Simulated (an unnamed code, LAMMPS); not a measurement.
# Li+ FSI- in trimethyl phosphate and acetonitrile at 400 K (155 atoms): cost and accuracy of settings

One fixed geometry of Li+ FSI- in trimethyl phosphate and acetonitrile at 400 K (155 atoms) is solved on a ladder of settings. A setting counts as converged where the r.m.s. difference of forces stays under 1 % of the r.m.s. force.

Program: the unnamed code. Level of theory: Kohn-Sham DFT, PBE+D4, PAW (set soft_2), plane waves. Results are calculated unless marked as measured.

**1. Starting point**

The cell holds 155 atoms: 35 C, 24 O, 5 P, 75 H, 11 N, 2 S, 2 F and 1 Li. Cell: a = 12.610 Å, b = 12.610 Å, c = 12.610 Å, α = 90.0°, β = 90.0°, γ = 90.0°. 5 trimethyl phosphate, 10 acetonitrile, 1 Li+, 1 FSI- placed at random, at 1.07 g/cm³; overlaps pushed apart, then 10 ps at 550 K with Joung-Cheatham ions (J. Phys. Chem. B 112, 9020 (2008)); MMFF94 bonds, angles, torsions, charges and radii (Halgren, J. Comput. Chem. 17, 490 (1996)) in harmonic and 12-6 forms; charges of ions scaled by 0.8. Snapshot after 30 ps at 400 K and fixed volume.

Before any run, some limits are plain. The network of contacts between molecules at the start is that of the classical potential that made the cell, and needn't be the one that DFT or experiment would give. The density was typed from a rule of thumb and may lie off the real one at this temperature. The Brillouin zone is sampled at Γ only, in a cell whose shortest periodic width is 13 Å.

**2. How the cell was made**

A classical potential supplies the starting structure, since it reaches far longer times than DFT.

This step: classical MD, Joung-Cheatham ions (J. Phys. Chem. B 112, 9020 (2008)); MMFF94 bonds, angles, torsions, charges and radii (Halgren, J. Comput. Chem. 17, 490 (1996)) in harmonic and 12-6 forms; charges of ions scaled by 0.8 (LAMMPS 22 Jul 2025 - Update 4).

in.lmp

```
# Li+ FSI- in trimethyl phosphate and acetonitrile
units real
atom_style full
boundary p p p
bond_style harmonic
angle_style harmonic
dihedral_style opls
improper_style harmonic
special_bonds lj 0 0 0.5 coul 0 0 0.75
read_data data.lmp
neigh_modify delay 0 every 1 check yes one 4000
comm_modify cutoff 12.0
timestep 0.5
thermo_style custom step time temp pe press density
thermo_modify norm yes
# push overlapping molecules apart
pair_style soft 2.6
pair_coeff * * 0.0
variable a equal ramp(1,60)
fix ad all adapt 1 pair soft a * * v_a
velocity all create 550 435442 mom yes dist gaussian
fix lim all nve/limit 0.03
fix lan all langevin 550 550 50 435443 zero yes
thermo 1000
run 3000 post no
unfix ad
pair_style lj/cut/coul/long 9.0
pair_modify mix arithmetic tail yes
pair_coeff 1 1 0.0678 3.3680   # C
pair_coeff 2 2 0.0763 3.0430   # O
pair_coeff 3 3 0.2596 3.1940   # P
pair_coeff 4 4 0.0763 3.0960   # O
pair_coeff 5 5 0.0216 2.5400   # H
pair_coeff 6 6 0.0721 3.5530   # N
# [... 23 lines left out ...]
compute msd all msd com yes
thermo 7500
fix md all nvt temp 400 400 100
run 30000 post no
print "== T400: mean square displacement over the hold $(c_msd[4]:%.2f) A^2"
unfix md
uncompute msd
write_dump all custom T400.dump id type xs ys zs modify sort id
```

Launch:

```
$ lmp -in in.lmp -log none -nocite
```

Numbers of over 12 decimals in the logs are rounded to 6 here.

What it wrote:

```text
LAMMPS (22 Jul 2025 - Update 4)
Reading data file ...
  orthogonal box = (0 0 0) to (12.60959 12.60959 12.60959)
  155 atoms
  orthogonal box = (0 0 0) to (12.60959 12.60959 12.60959)
  138 bonds
  218 angles
  96 dihedrals
   Step          Time           Temp          PotEng         Press         Density
         0   0              550            0.51860991     11584.777      1.0750007
      1000   500            549.37103      1.6735839      19743.961      1.0750007
      2000   1000           569.12882      1.5871763      5399.7866      1.0750007
      3000   1500           501.58249      1.6372546      22996.737      1.0750007
[... 29 lines left out ...]
   Step          Time           Temp          PotEng         Press         Density
[... 4 lines left out ...]
   Step          Time           Temp          PotEng         Press         Density
[... 2 lines left out ...]
     30000   29000          420.68228     -3.4555594      3605.4117      1.0750007
     37500   36500          385.71188     -3.4770498      3648.6452      1.0750007
     45000   44000          413.32586     -3.3873758     -1837.2288      1.0750007
     47000   46000          364.72625     -3.7528545      3031.5649      1.0750007
== T400: mean square displacement over the hold 60.22 A^2
```

The input also reads data.lmp (atoms, bonds and types; not printed here).

**3. Plane-wave single point**

The first run fixes the reference, at a cutoff of 420 eV.

input.yaml

```yaml
crystal:
  lattice:
    - [12.60959, 0.0, 0.0]
    - [0.0, 12.60959, 0.0]
    - [0.0, 0.0, 12.60959]
  atoms:
    - { symbol: C, position: [0.26186, 0.15326, 0.69532] }
    - { symbol: O, position: [0.25432, 0.26027, 0.73503] }
    - { symbol: P, position: [0.37174, 0.30704, 0.77285] }
    - { symbol: O, position: [0.43496, 0.23262, 0.83914] }
    - { symbol: O, position: [0.33098, 0.41681, 0.8316] }
    - { symbol: C, position: [0.28674, 0.402, 0.9311] }
    - { symbol: O, position: [0.42601, 0.35503, 0.66568] }
    - { symbol: C, position: [0.36161, 0.42021, 0.60204] }
    - { symbol: H, position: [0.28515, 0.15733, 0.61297] }
    - { symbol: H, position: [0.31894, 0.10769, 0.74932] }
    - { symbol: H, position: [0.18047, 0.11948, 0.69637] }
    - { symbol: H, position: [0.22559, 0.33872, 0.93433] }
    - { symbol: H, position: [0.35157, 0.37442, 0.98129] }
    - { symbol: H, position: [0.26031, 0.47076, 0.97469] }
    - { symbol: H, position: [0.32972, 0.49086, 0.64308] }
    - { symbol: H, position: [0.41389, 0.44934, 0.54262] }
    - { symbol: H, position: [0.3053, 0.36566, 0.5577] }
    - { symbol: C, position: [0.84237, 0.2258, 0.30938] }
    - { symbol: O, position: [0.78492, 0.14513, 0.36462] }
    - { symbol: P, position: [0.85446, 0.04097, 0.38852] }
    - { symbol: O, position: [0.91326, 0.9986, 0.29495] }
    - { symbol: O, position: [0.77433, 0.95232, 0.43039] }
    - { symbol: C, position: [0.8201, 0.8533, 0.45045] }
    - { symbol: O, position: [0.93401, 0.07424, 0.48438] }
    - { symbol: C, position: [0.87747, 0.10875, 0.5773] }
    - { symbol: H, position: [0.78354, 0.26426, 0.25634] }
    - { symbol: H, position: [0.86625, 0.28488, 0.36878] }
    - { symbol: H, position: [0.91064, 0.19117, 0.26788] }
    - { symbol: H, position: [0.89154, 0.86775, 0.49168] }
    - { symbol: H, position: [0.76283, 0.80993, 0.49427] }
    - { symbol: H, position: [0.83288, 0.81002, 0.37359] }
    - { symbol: H, position: [0.83987, 0.18159, 0.54618] }
    [... 117 atom lines left out ...]
    - { symbol: C, position: [0.44623, 0.68344, 0.44602] }
    - { symbol: "N", position: [0.4889, 0.61618, 0.49533] }
    - { symbol: H, position: [0.43071, 0.84792, 0.3871] }
    - { symbol: H, position: [0.39206, 0.73762, 0.30661] }
    - { symbol: H, position: [0.30756, 0.76743, 0.41766] }
    - { symbol: Li, position: [0.05655, 0.66843, 0.48691] }
kpoints:
  mp_grid: { grid: [1, 1, 1] }
hamiltonian:
  xc: pbe
  dispersion: d4
scf:
  occupations: { method: gaussian, width: 0.025 }
output:
  forces: true
  stress: true
  populations: true
  dos:
    method: { smearing: { sigma: 0.08 } }
    de: 0.1
    projected: { site_lists: { C: [C], F: [F], H: [H], Li: [Li], "N": ["N"] } }
  eigenvalues: true
  write_density: true
  write_potential: true
  volumetric_format: npy
```

Launch:

```
$ dft run input.yaml --threads 8 --pin off --max-ram 15872MiB --backend cpu --events-out ev --progress --plain --runs-dir out
```

What it wrote:

```text
Engine: dft, x86_64-unknown-linux-gnu
Pseudopotentials: kind: paw
Pseudopotential: C, paw, valence charge 4, recommended cutoff 420 eV (normal), C.paw
Pseudopotential: O, paw, valence charge 6, recommended cutoff 420 eV (normal), O.paw
Pseudopotential: P, paw, valence charge 5, recommended cutoff 420 eV (normal), P.paw
Pseudopotential: H, paw, valence charge 1, recommended cutoff 420 eV (normal), H.paw
Pseudopotential: N, paw, valence charge 5, recommended cutoff 420 eV (normal), N.paw
Pseudopotential: S, paw, valence charge 6, recommended cutoff 420 eV (normal), S.paw
Pseudopotential: F, paw, valence charge 7, recommended cutoff 420 eV (normal), F.paw
Pseudopotential: Li, paw, valence charge 3, recommended cutoff 420 eV (normal), Li.paw
[... 5 lines on functional and potentials left out ...]
Crystal: 155 atoms, lattice volume = 2004.947 Å³
Basis set: ecut = 420 eV, 39127 PW (Γ), exchange–correlation on 180×180×180 points (8 copies of the dense FFT grid, shifted against one another)
Bands: 389, of which v1, the nominal top of the filled ones, is band 234 counted from 1 (233 counted from 0)
Symmetry: 1 space group operations
Space group: P1 (ITA 1), of the structure as read, at distance tolerance 1.3e-4 Å
k-points: 1
[... 17 lines on functional and potentials left out ...]
Initial density: superposition of atomic densities (neutral atoms: chi_scale 0, normalization atom), corrected by the library's trained network
Initial wavefunctions: pseudopotential atomic-orbital guess
Functional: x = pbe(κ = 0.804, μ = 0.219515), c = pbe(β = 0.066725)
SCF iter   1: F=—  HF=-35224.845897 eV  |F-HF|=—  |Δ(HF+E_count)|=         —  Δρ=4.04e-3  dr2=6.04e-1  ethr=1.77e-3  ⟨swp⟩=6.0  Hψ=1918  notcnv=0  defer=110
preconditioner: auto → Resta (q_TF=auto, 2.141 Å⁻¹)  ε∞=2.4  [insulator: Δε(μ)=4.902 eV  Ē_g=15.029 eV  σ=0.025 eV  W_gap=1.00  n_scr=340 (ndim 8)  ℏωp=17.6 eV  f_vac=0.287  D(μ)=0.00/eV (n_scr^D=0)  ε∞_Penn≈2.4]
SCF iter   2: F=—  HF=-35224.724670 eV  |F-HF|=—  |Δ(HF+E_count)|=   1.21e-1  Δρ=2.18e-3  dr2=1.64e-1  ethr=1.29e-4  ⟨swp⟩=3.0  Hψ=555  notcnv=0  defer=150
SCF iter   3: F=—  HF=-35224.711921 eV  |F-HF|=—  |Δ(HF+E_count)|=   1.27e-2  Δρ=1.71e-3  dr2=8.35e-2  ethr=3.51e-5  ⟨swp⟩=7.0  Hψ=466  notcnv=0  defer=150
SCF iter   4: F=—  HF=-35224.693429 eV  |F-HF|=—  |Δ(HF+E_count)|=   1.85e-2  Δρ=5.56e-4  dr2=9.48e-3  ethr=1.79e-5  ⟨swp⟩=2.0  Hψ=663  notcnv=0  defer=150
SCF iter   5: F=—  HF=-35224.691723 eV  |F-HF|=—  |Δ(HF+E_count)|=   1.71e-3  Δρ=4.06e-4  dr2=3.96e-3  ethr=2.03e-6  ⟨swp⟩=3.0  Hψ=460  notcnv=0  defer=150
SCF iter   6: F=—  HF=-35224.690924 eV  |F-HF|=—  |Δ(HF+E_count)|=   7.99e-4  Δρ=1.20e-4  dr2=3.06e-4  ethr=8.47e-7  ⟨swp⟩=3.0  Hψ=473  notcnv=0  defer=150
SCF iter   7: F=—  HF=-35224.690911 eV  |F-HF|=—  |Δ(HF+E_count)|=   1.28e-5  Δρ=5.93e-5  dr2=7.31e-5  ethr=6.55e-8  ⟨swp⟩=3.0  Hψ=466  notcnv=0  defer=150
SCF iter   8: F=—  HF=-35224.690909 eV  |F-HF|=—  |Δ(HF+E_count)|=   1.92e-6  Δρ=2.20e-5  dr2=1.17e-5  ethr=1.56e-8  ⟨swp⟩=2.0  Hψ=594  notcnv=0  defer=150
SCF iter   9: F=—  HF=-35224.690908 eV  |F-HF|=—  |Δ(HF+E_count)|=   9.31e-7  Δρ=1.01e-5  dr2=2.30e-6  ethr=2.51e-9  ⟨swp⟩=2.0  Hψ=449  notcnv=0  defer=150
SCF iter  10: F=—  HF=-35224.690908 eV  |F-HF|=—  |Δ(HF+E_count)|=   1.28e-7  Δρ=4.76e-6  dr2=5.09e-7  ethr=4.92e-10  ⟨swp⟩=3.0  Hψ=473  notcnv=0  defer=150
SCF iter  11: F=-35224.690908 eV  HF=-35224.690908 eV  |F-HF|=2.99e-8  |Δ(HF+E_count)|=   1.93e-8  Δρ=1.88e-6  dr2=8.17e-8  ethr=2.14e-11  ⟨swp⟩=23.0  Hψ=4162  notcnv=0
WARN: dispersion: an atom stands within reach of a switch of its C6 between two reference coordination numbers of its element: through that C6 alone, e_disp changes by 0.025 eV or more while the distances to its neighbours run over a stretch of 0.05 Å that contains this geometry (sites counted from 0 in the run's list of atoms or, [...]
SCF 1 converged in 11 iterations: F = -35224.690908 eV  dr2 = 8.17e-8
  greatest PAW one-centre occupation: 1.000 electrons in one spin orbital (limit 2), on the Li atom at site 154 (counted from 0), in its partial waves of l = 0
WARN: The input density's exchange-correlation potential varies sharply where the density is thin. Do not read a vacuum level from v_tot or v_xc, or from such a field of the output density. On a cell that repeats whose density bears no net charge and no dipole along the vacuum's axis use v_es (v_loc + v_h of the components); [...]
SCF converged after 11 iterations
Free energy (F): -35224.690908 eV
Harris-Foulkes:  -35224.690908 eV  (|F-HF|=2.99e-8)
Internal energy: -35224.690908 eV  (E = F + TS)
E sigma→0 (E₀):  -35224.690908 eV
Fermi energy:    0.635410 eV
--- Per-component energies (eV) ---
  E_band       = -4142.356975
  E_kinetic    = 10894.796843
  E_local      = -40196.792615  (includes V_loc(G=0)·N_el)
  E_nonlocal   = 3083.818736
  E_hartree    = 15175.733587
  E_xc         = -5435.552019
  E_vxc        = -6711.014535  (∫ρ·V_xc dr)
  E_paw        = -13192.848881  (= ΣΔE_a)
  E_vpaw       = -1564.584260  (= ΣTr[D̂ρ^β])
  E_aug_tail   = -0.038673  (compensation charges beyond the density's cutoff)
  E_ewald      = -5546.179254
  E_disp       = -7.628632  (pairwise vdW)
  E_smearing   = -0.000000  (= −TS)
  E_closure    = 0.000000  (closes the sum)
  Σ components = -35224.690908   (vs F -35224.690908, Δ=0.00e0)
--- Forces (eV/Å), atoms counted from 1 ---
  atom   1  C     -0.11223493    -0.81363408     1.02641225
  atom   2  O      1.35995393     0.87917427     0.67979667
  atom   3  P     -1.42729618     0.56092798    -0.24266161
  atom   4  O     -0.16880531     0.77918945    -0.82815769
  atom   5  O      0.57931345    -0.17886870    -2.09919688
  atom   6  C      0.22282714    -1.71965865     2.10587151
  atom   7  O      0.47393682    -1.25076114     2.56586781
  atom   8  C     -1.15613691    -0.45541670    -1.46183453
  atom   9  H      0.56633800    -0.30207062    -0.49011427
  atom  10  H     -1.00638596     0.38408396    -1.25521921
  atom  11  H      0.47588757     0.09436195     0.29010847
  atom  12  H      0.00435155     0.48784650    -0.19695666
  atom  13  H      0.14467845    -0.44689107     0.55137285
  atom  14  H     -0.51738715     0.92909375    -0.64615740
[...]
atom 154  H      0.56615597     0.19258365    -0.37596939
  atom 155  Li     0.25421833    -0.20254203    -0.33466650
  max |Σ_I F_I| component: 9.68e-5 eV/Å
--- Stress (GPa, compression-positive) ---
        0.796795      -0.305879      -0.085592
       -0.305879       0.137703       0.002365
       -0.085593       0.002366       1.323628
  P = ⅓ Tr σ = 0.7527 GPa (7.527 kbar)
--- Band table (eV) ---
  k-point 0: bands = ["-45.0792", "-26.9202", "-25.9579", "-23.7603", [... 373 levels ...], "9.3034", "9.3421", "9.3633", "9.4100", "9.4118", "9.4256", "9.4849", "9.5051", "9.5800", "9.6137", "9.6265", "9.6533"]
--- Löwdin populations: 155 sites ---
  site symbol       q [e]
     0      C      4.2257
     1      O      6.5432
     2      P      2.9272
[...]
154     Li      2.2407
  spilling = 0.017147 (of n_electrons = 468.000000)
```

Elapsed: 14 s, on 8 threads of Intel Xeon Platinum 8488C (Sapphire Rapids), shared host; peak memory 2.8 GiB.

In the SCF lines HF is the Harris–Foulkes energy and dr2 the Hartree energy of the density residual, in eV; the loop may stop once dr2 is under the threshold and the program's other checks hold. Hψ counts applications of the Hamiltonian.

The program notes that the dispersion model switches parameters near this geometry and the exchange-correlation potential is rough where the density is thin.

The run gave:

- free energy: -35224.6909 eV
- free energy per atom: -227.2561 eV/atom
- SCF cycles: 11
- pressure: 0.7527 GPa
- r.m.s. force component: 1.072 eV/Å
- longest force: 5.339 eV/Å
- Fermi energy: 0.6354 eV
- gap (highest filled to lowest empty level): 4.769 eV
- spilling of the projection: 0.01715

The r.m.s. force component of 1.1 eV/Å and the pressure of 0.75 GPa set the scale for the differences below.

**4. Cutoff 200 eV**

The basis is cut, and this run measures the price in accuracy. It goes from 420 to 200 eV.

Changes to input.yaml since step 3:

```diff
@@ -17,3 +17,3 @@
   stress: true
-  populations: true
+  populations: intrinsic
   dos:
@@ -23,4 +23,3 @@
   eigenvalues: true
-  write_density: true
-  write_potential: true
-  volumetric_format: npy
+basis:
+  ecutwfc: "200 eV"
```

What it wrote:

```text
Warning: basis.ecutwfc = 200 eV is below the records' recommended 420 eV, and the density's cutoff is lower with it unless basis.ecutrho_ratio is high enough to keep the records' density cutoff: compare with a run at a higher cutoff
[...]
Crystal: 155 atoms, lattice volume = 2004.947 Å³
Basis set: ecut = 200 eV, 12965 PW (Γ), exchange–correlation on 120×120×120 points (8 copies of the dense FFT grid, shifted against one another)
Bands: 389, of which v1, the nominal top of the filled ones, is band 234 counted from 1 (233 counted from 0)
Symmetry: 1 space group operations
[...]
k-points: 1
[...]
SCF iter   1: F=—  HF=-34952.050645 eV  |F-HF|=—  |Δ(HF+E_count)|=         —  Δρ=7.98e-2  dr2=4.92e1  ethr=1.77e-3  ⟨swp⟩=7.0  Hψ=2009  notcnv=0  defer=23
[...]
SCF iter  12: F=-34935.415584 eV  HF=-34935.415584 eV  |F-HF|=1.29e-8  |Δ(HF+E_count)|=   3.94e-8  Δρ=1.08e-6  dr2=2.64e-8  ethr=2.14e-11  ⟨swp⟩=3.0  Hψ=840  notcnv=0
[...]
SCF 1 converged in 12 iterations: F = -34935.415584 eV  dr2 = 2.64e-8
[...]
SCF converged after 12 iterations
Free energy (F): -34935.415584 eV
[...]
Internal energy: -34935.415584 eV  (E = F + TS)
E sigma→0 (E₀):  -34935.415584 eV
Fermi energy:    0.691024 eV
[...]
--- Forces (eV/Å), atoms counted from 1 ---
  atom   1  C      0.02823522    -2.64107090     0.08887263
  atom   2  O     -0.22951251     2.39778918     0.98533533
  atom   3  P     -0.26765813    -0.59455524     0.63779034
  atom   4  O      0.12885641     0.52483997    -0.55201262
  atom   5  O      0.50866440     1.11521456    -2.92884908
  atom   6  C     -0.27705167    -1.90613675     3.29911944
  atom   7  O      1.89663397    -1.50533135     2.44605421
  atom   8  C     -1.95796769     0.68538218    -2.49326971
  atom   9  H      0.56751636    -0.25848967    -0.45091643
  atom  10  H     -0.88599697     0.31972275    -1.12251813
  atom  11  H      0.38926905     0.11968613     0.33271795
  atom  12  H     -0.03226603     0.43992267    -0.24049929
  atom  13  H      0.19002803    -0.47195413     0.55913026
  atom  14  H     -0.48996691     0.92518655    -0.73578776
[...]
atom 154  H      0.47478120     0.18352460    -0.33537472
  atom 155  Li     0.30379666    -0.22870819    -0.33529756
  max |Σ_I F_I| component: 7.08e-4 eV/Å
--- Stress (GPa, compression-positive) ---
        2.266548      -0.212786       0.115310
       -0.212785       1.801613      -0.144564
        0.115309      -0.144562       2.781452
  P = ⅓ Tr σ = 2.2832 GPa (22.832 kbar)
--- Band table (eV) ---
[...]
--- intrinsic populations: 155 sites ---
  site symbol       q [e]
     0      C      4.2848
     1      O      6.6707
     2      P      2.9012
[...]
154     Li      2.2257
  spilling = 0.000000 (of n_electrons = 468.000000)
```

It took 6.7 s on 8 threads; peak memory 1.2 GiB.

The program notes that the cutoff lies under the one recommended for these potentials.

Forces differ from the reference by 633 meV/Å r.m.s., 59 % of their size, far over a tolerance of 1 %; the energy by +1866 meV/atom, the pressure by +1.5 GPa and the gap by -0.12 eV. The setting is coarser than the default on purpose.

(Part 1 of 4 ends here.)

[Logs are printed without paths, hosts, clocks, repeated set-up lines and the standing remarks that a program may print on its own settings, such as how far it seeks lower states.]

[Hosts, paths, dates, database ids (printed as entryN), source tags and the programs' standing remarks are cut or masked in the printed files.]

[The MMFF94 radii named for the starting cell were scaled by 0.96; in molecules described by MMFF94, hydrogen bound to N, O or S took a small fixed 12-6 site in their place.]
